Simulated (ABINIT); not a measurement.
# Mo (Im-3m): electron-phonon coupling, part 4 of 5

Aim: phonons of metallic Mo (Im-3m) and how strongly they couple to the electrons.

ABINIT 10.8.3; DFT LDA, scalar-relativistic, plane waves, PseudoDojo norm-conserving pseudopotentials.

So far. Step 7 (Interpolated phonon bands): All branches are real along the path. Step 8 (Sums over the zone): At 300 K the heat capacity has reached 92 % of the Dulong-Petit value. The relaxed cell has a = 3.113 Å (conventional setting).

**10. Electron-phonon sums**

The double-delta sum over the Fermi surface is done by tetrahedra, which need no width.

The input, eph.abi:

```
# electron-phonon driver
optdriver 7
eph_task 1
getwfk_filepath "nscfo_WFK"
getddb_filepath "all_DDB"
getdvdb_filepath "all_DVDB"
ddb_ngqpt 4 4 4
eph_intmeth 2
eph_fsewin 0.15
symdynmat 0
dipdip 0
dipquad 0
quadquad 0
ph_ngqpt 12 12 12
ph_nqshift 1
ph_qshift 0.0 0.0 0.0
ph_intmeth 1
ph_smear 3.0 meV
ph_ndivsm 8
ph_nqpath 6
ph_qpath 
    0.0 0.0 0.0
    0.5 -0.5 0.5
    0.0 0.0 0.5
    0.0 0.0 0.0
    0.25 0.25 0.25
    0.5 -0.5 0.5
prtphdos 0

# basis, mesh and filling
ecut 36.0
ngkpt 24 24 24
nshiftk 1
shiftk 0.0 0.0 0.0
istwfk *1
occopt 7
tsmear 0.01
nband 13
nstep 100
diemac 1000000.0
prtebands 0
prtgsr 0

# cell and atoms
acell 5.094382828 5.094382828 5.094382828
rprim 
    -0.5773502692 0.5773502692 0.5773502692
    0.5773502692 -0.5773502692 0.5773502692
    0.5773502692 0.5773502692 -0.5773502692
ntypat 1
znucl 42
natom 1
typat 1
xred 
    0.0 0.0 0.0
pp_dirpath "./pseudo"
pseudos "Mo.upf"
```

Command:

```
$ mrgdv merge all_DVDB dfpt_gammao_POT1 dfpt_qo_DS1_POT1 dfpt_qo_DS1_POT2 dfpt_qo_DS2_POT1 dfpt_qo_DS2_POT2 dfpt_qo_DS3_POT1 dfpt_qo_DS3_POT3 dfpt_qo_DS4_POT1 dfpt_qo_DS5_POT1 dfpt_qo_DS6_POT1 dfpt_qo_DS6_POT3 dfpt_qo_DS7_POT1
$ OMP_NUM_THREADS=1 mpirun -n 8 abinit eph.abi > eph.log
```

eph.abo, the main output file:

```text
[banners, grids, parts of the stress and lines that vanish by symmetry left out]
- input  file    -> eph.abi
- output file    -> eph.abo
- root for input  files -> ephi
- root for output files -> epho

 Symmetries : space group Im -3 m (#229); Bravais cI (body-center cubic)
================================================================================
 Values of the parameters that define the memory need of the present run
     intxc =       0    ionmov =       0      iscf =       7    lmnmax =       6
     lnmax =       6     mgfft =      30  mpssoang =       3    mqgrid =    3001
     natom =       1  nloc_mem =       1    nspden =       1   nspinor =       1
    nsppol =       1      nsym =      48    n1xccc =    2501    ntypat =       1
    occopt =       7   xclevel =       1
-    mband =          13        mffmem =           1         mkmem =          52
       mpw =        1088          nfft =       27000          nkpt =         413
================================================================================
================================================================================

--------------------------------------------------------------------------------
------------- Echo of variables that govern the present computation ------------
--------------------------------------------------------------------------------
-
- outvars: echo of selected default values
-   iomode0 =  0 , fftalg0 =312 , wfoptalg0 =  0
-
- outvars: echo of global parameters not present in the input file
-  max_nthreads =    1
-
 -outvars: echo values of preprocessed input variables --------
            acell      5.0943828280E+00  5.0943828280E+00  5.0943828280E+00 Bohr
              amu      9.59400000E+01
        ddb_ngqpt        4    4    4
           dipdip           0
          dipquad           0
             ecut      3.60000000E+01 Hartree
       eph_fsewin      1.50000000E-01 Hartree
-          fftalg         312
           istwfk        1    0    0    0    0    0    0    0    0    0
                         0    0    1    0    0    0    0    0    0    0
                         0    0    0    0    0    0    0    0    0    0
                         0    0    0    0    0    0    0    0    0    0
                         0    0    0    0    0    0    0    0    0    0
                       outvar_i_n : Printing only first  50 k-points.
              ixc       -1012
              kpt      0.00000000E+00  0.00000000E+00  0.00000000E+00
                       4.16666667E-02  0.00000000E+00  0.00000000E+00
                       8.33333333E-02  0.00000000E+00  0.00000000E+00
                       1.25000000E-01  0.00000000E+00  0.00000000E+00
                       [...]
                       outvar_i_n : Printing only first  50 k-points.
         kptrlatt       24    0    0      0   24    0      0    0   24
          kptrlen      1.22265188E+02
P           mkmem          52
            natom           1
            nband          13
            ngfft          30      30      30
             nkpt         413
            nstep         100
             nsym          48
           ntypat           1
              occ      2.000000  2.000000  2.000000  2.000000  2.000000  2.000000
                       2.000000  0.000000  0.000000  0.000000  0.000000  0.000000
                       0.000000
                       2.000000  2.000000  2.000000  2.000000  2.000000  2.000000
                       [...]
                       prtocc : prtvol=0, do not print more k-points.
           occopt           7
        optdriver           7
       ph_intmeth        1
        ph_ndivsm           8
         ph_ngqpt       12   12   12
        ph_nqpath           6
         ph_smear      1.10247967E-04 Hartree
        prtebands           0
           prtgsr           0
         prtphdos           0
         quadquad           0
            rprim     -5.7735026920E-01  5.7735026920E-01  5.7735026920E-01
                       5.7735026920E-01 -5.7735026920E-01  5.7735026920E-01
                       5.7735026920E-01  5.7735026920E-01 -5.7735026920E-01
          spgroup         229
        symdynmat        0
           symrel      1  0  0   0  1  0   0  0  1      -1  0  0   0 -1  0   0  0 -1
                      -1 -1 -1   0  0  1   0  1  0       1  1  1   0  0 -1   0 -1  0
                       0  1  0   1  0  0  -1 -1 -1       0 -1  0  -1  0  0   1  1  1
                       0  0  1  -1 -1 -1   1  0  0       0  0 -1   1  1  1  -1  0  0
                       [...]
            typat      1
              wtk        0.00007    0.00087    0.00087    0.00087    0.00087    0.00087
                         0.00087    0.00087    0.00087    0.00087    0.00087    0.00087
                         0.00043    0.00174    0.00347    0.00347    0.00347    0.00347
                         0.00347    0.00347    0.00347    0.00347    0.00347    0.00347
                       [...]
                       outvars : Printing only first  50 k-points.
            znucl       42.00000

================================================================================

 chkinp: Checking input parameters for consistency.

================================================================================
== DATASET  1 ==================================================================
-   mpi_nproc: 8, omp_nthreads: 1 (-1 if OMP is not activated)

--- !DatasetInfo
iteration_state: {dtset: 1, }
dimensions: {natom: 1, nkpt: 413, mband: 13, nsppol: 1, nspinor: 1, nspden: 1, mpw: 1088, }
cutoff_energies: {ecut:  36.0, pawecutdg:  -1.0, }
electrons: {nelect:   1.40000000E+01, charge:   0.00000000E+00, occopt:   7.00000000E+00, tsmear:   1.00000000E-02, }
meta: {optdriver: 7, eph_task: 1, }
...

 mkfilename: getwfk from: nscfo_WFK

 mkfilename: getddb from: all_DDB

 mkfilename: getdvdb from: all_DVDB

- Reading GS states from WFK file: nscfo_WFK
- Reading DDB from file: all_DDB
- Reading DVDB from file: all_DVDB

  ==== Info on the Cryst% object ====
 Real(R)+Recip(G) space primitive vectors, cartesian coordinates (Bohr,Bohr^-1):
 R(1)= -2.9412433  2.9412433  2.9412433  G(1)=  0.0000000  0.1699961  0.1699961
 R(2)=  2.9412433 -2.9412433  2.9412433  G(2)=  0.1699961  0.0000000  0.1699961
 R(3)=  2.9412433  2.9412433 -2.9412433  G(3)=  0.1699961  0.1699961  0.0000000
 Unit cell volume ucvol=  1.0177775E+02 bohr^3
 Angles (23,13,12)=  1.09471221E+02  1.09471221E+02  1.09471221E+02 degrees
 Time-reversal symmetry is present
 Reduced atomic positions [iatom, xred, symbol]:
    1)    0.0000000  0.0000000  0.0000000  Mo

 DDB file with 8 blocks has been read.
- Cannot find dielectric tensor and Born effective charges in DDB file: all_DDB
 Values initialized with zeros.
- Cannot find quadrupole tensor in DDB file: all_DDB
 Values initialized with zeros.
       Homogeneous q point set in the B.Z.
 Grid q points  :       64
  1)   0.00000000E+00  0.00000000E+00  0.00000000E+00
  2)   2.50000000E-01  0.00000000E+00  0.00000000E+00
  3)   5.00000000E-01  0.00000000E+00  0.00000000E+00
  4)  -2.50000000E-01  0.00000000E+00  0.00000000E+00
  5)   0.00000000E+00  2.50000000E-01  0.00000000E+00
  6)   2.50000000E-01  2.50000000E-01  0.00000000E+00
  7)   5.00000000E-01  2.50000000E-01  0.00000000E+00
  8)  -2.50000000E-01  2.50000000E-01  0.00000000E+00
  9)   0.00000000E+00  5.00000000E-01  0.00000000E+00
 10)   2.50000000E-01  5.00000000E-01  0.00000000E+00
 11)   5.00000000E-01  5.00000000E-01  0.00000000E+00
 12)  -2.50000000E-01  5.00000000E-01  0.00000000E+00
 13)   0.00000000E+00 -2.50000000E-01  0.00000000E+00
 14)   2.50000000E-01 -2.50000000E-01  0.00000000E+00
[...]
58)   2.50000000E-01  5.00000000E-01 -2.50000000E-01
 59)   5.00000000E-01  5.00000000E-01 -2.50000000E-01
 60)  -2.50000000E-01  5.00000000E-01 -2.50000000E-01
 61)   0.00000000E+00 -2.50000000E-01 -2.50000000E-01
 62)   2.50000000E-01 -2.50000000E-01 -2.50000000E-01
 63)   5.00000000E-01 -2.50000000E-01 -2.50000000E-01
 64)  -2.50000000E-01 -2.50000000E-01 -2.50000000E-01

 The interatomic forces have been obtained

--- Pseudopotential description ------------------------------------------------
- pspini: atom type   1  psp file is ./pseudo/Mo.upf

   2.22222071E+02                                ecore*ucvol(ha*bohr**3)
--------------------------------------------------------------------------------

 Linear tetrahedron method.
 Mesh step:  10.0 (meV) with npts: 9096
 From emin: -47.8 to emax:  43.2 (eV)
 Number of k-points in the IBZ: 413
 Fermi level:   1.77760499E+01 (eV)
 Total electron DOS at Fermi level in states/eV:   5.84010984E-01
 Total number of electrons at eF:   14.0

- Writing electron DOS to file: epho_EDOS

 ==== Fermi surface info ====
 FS integration done with tetrahedron method
 Total number of k-points in the full mesh: 13824
 For spin: 1
    Number of BZ k-points close to the Fermi surface: 13823 [100.0 %]
    Maximum number of bands crossing the Fermi level: 6
    min band: 5
    Max band: 10

 q-point =    0.000000E+00    0.000000E+00    0.000000E+00
 Mode number    Frequency (Ha)  Linewidth (Ha)  Lambda(q,n)
    1        0.000000E+00    0.000000E+00    0.000000E+00
    2        0.000000E+00    0.000000E+00    0.000000E+00
    3        0.000000E+00    0.000000E+00    0.000000E+00

 q-point =    2.500000E-01    0.000000E+00    0.000000E+00
 Mode number    Frequency (Ha)  Linewidth (Ha)  Lambda(q,n)
    1        5.368710E-04    9.776860E-07    6.794194E-02
    2        6.267513E-04    1.200866E-06    6.123259E-02
    3        9.322942E-04    7.712658E-06    1.777365E-01

 q-point =    5.000000E-01    0.000000E+00    0.000000E+00
 Mode number    Frequency (Ha)  Linewidth (Ha)  Lambda(q,n)
    1        7.263387E-04    8.854080E-06    3.361581E-01
    2        9.356551E-04    1.566374E-06    3.583787E-02
    3        1.273093E-03    2.736544E-05    3.381901E-01

 q-point =    2.500000E-01    2.500000E-01    0.000000E+00
 Mode number    Frequency (Ha)  Linewidth (Ha)  Lambda(q,n)
    1        8.803507E-04    5.141745E-06    1.328855E-01
    2        9.431570E-04    3.490418E-06    7.859374E-02
    3        1.130179E-03    4.029184E-06    6.318317E-02

 q-point =    2.500000E-01    2.500000E-01    2.500000E-01
 Mode number    Frequency (Ha)  Linewidth (Ha)  Lambda(q,n)
    1        1.000849E-03    1.370780E-05    2.741001E-01
    2        1.000849E-03    1.370695E-05    2.740830E-01
[...]
q-point =   -2.500000E-01    2.500000E-01    2.500000E-01
 Mode number    Frequency (Ha)  Linewidth (Ha)  Lambda(q,n)
[...]
3        1.130591E-03    1.159406E-05    1.816782E-01

 q-point =    5.000000E-01    5.000000E-01    2.500000E-01
 Mode number    Frequency (Ha)  Linewidth (Ha)  Lambda(q,n)
    1        8.399071E-04    1.249348E-05    3.547311E-01
    2        1.032653E-03    9.642741E-06    1.811215E-01
    3        1.129301E-03    9.212668E-06    1.446919E-01

 q-point =    5.000000E-01    5.000000E-01    5.000000E-01
 Mode number    Frequency (Ha)  Linewidth (Ha)  Lambda(q,n)
    1        9.118109E-04    7.775961E-06    1.873367E-01
    2        9.118109E-04    7.775959E-06    1.873367E-01
    3        9.118109E-04    7.134264E-06    1.718771E-01

 lambda=   0.4493

== END DATASET(S) ==============================================================
================================================================================

 -outvars: echo values of variables after computation
            acell      5.0943828280E+00  5.0943828280E+00  5.0943828280E+00 Bohr
           etotal      0.0000000000E+00
            fcart      0.0000000000E+00  0.0000000000E+00  0.0000000000E+00
           strten      0.0000000000E+00  0.0000000000E+00  0.0000000000E+00
================================================================================
```

Elapsed: 41 s, on 8 MPI ranks of Intel Xeon 6975P-C (Granite Rapids), shared host; 5.4 min of CPU time.

Read from the output:

* electron-phonon coupling constant: 0.4493
* density of states at the Fermi level: 0.5840 states/eV/cell
* logarithmic mean frequency weighted by the coupling: 285.5 K

Couplings of single modes at the solved wavevectors; frequencies and widths converted from Hartree. Mode couplings:

```csv
q (fractions),mode,frequency (cm⁻¹),lambda,linewidth (GHz)
0.25 0 0,1,117.8,0.0679,6.43
0.25 0 0,2,137.6,0.0612,7.9
0.25 0 0,3,204.6,0.1777,50.75
0.5 0 0,1,159.4,0.3362,58.26
0.5 0 0,2,205.4,0.0358,10.31
0.5 0 0,3,279.4,0.3382,180.1
0.25 0.25 0,1,193.2,0.1329,33.83
0.25 0.25 0,2,207,0.0786,22.97
0.25 0.25 0,3,248,0.0632,26.51
0.25 0.25 0.25,1,219.7,0.2741,90.19
0.25 0.25 0.25,2,219.7,0.2741,90.19
0.25 0.25 0.25,3,219.7,0.2761,90.84
-0.25 0.25 0.25,1,151.7,0.2306,36.21
-0.25 0.25 0.25,2,151.7,0.2306,36.21
-0.25 0.25 0.25,3,248.1,0.1817,76.29
0.5 0.5 0.25,1,184.3,0.3547,82.2
0.5 0.5 0.25,2,226.6,0.1811,63.45
0.5 0.5 0.25,3,247.9,0.1447,60.62
0.5 0.5 0.5,1,200.1,0.1873,51.16
0.5 0.5 0.5,2,200.1,0.1873,51.16
0.5 0.5 0.5,3,200.1,0.1719,46.94
```

ω_log is not in the output file: it is worked out here from the mode couplings with the weights of the stars. The run also writes an interpolated α²F; it is smeared by 3 meV, which distorts soft spectra, and is not used here.

λ sums to 0.45 on the q mesh, where the acoustic modes at Γ count as zero; the strongest single coupling, 0.35, is that of mode 1 at q = (0.5 0.5 0.25) (the Gaussian sums give totals of 0.49 and 0.58).

(Part 4 of 5 ends here.)

[Host names and launcher messages were left out of these logs when they were recorded.]

[Logs are printed without paths, hosts, clocks, repeated set-up lines and the standing remarks that a program may print on its own settings, such as how far it seeks lower states.]

[Hosts, paths, dates, database ids (printed as entryN), source tags and the programs' standing remarks are cut or masked in the printed files.]
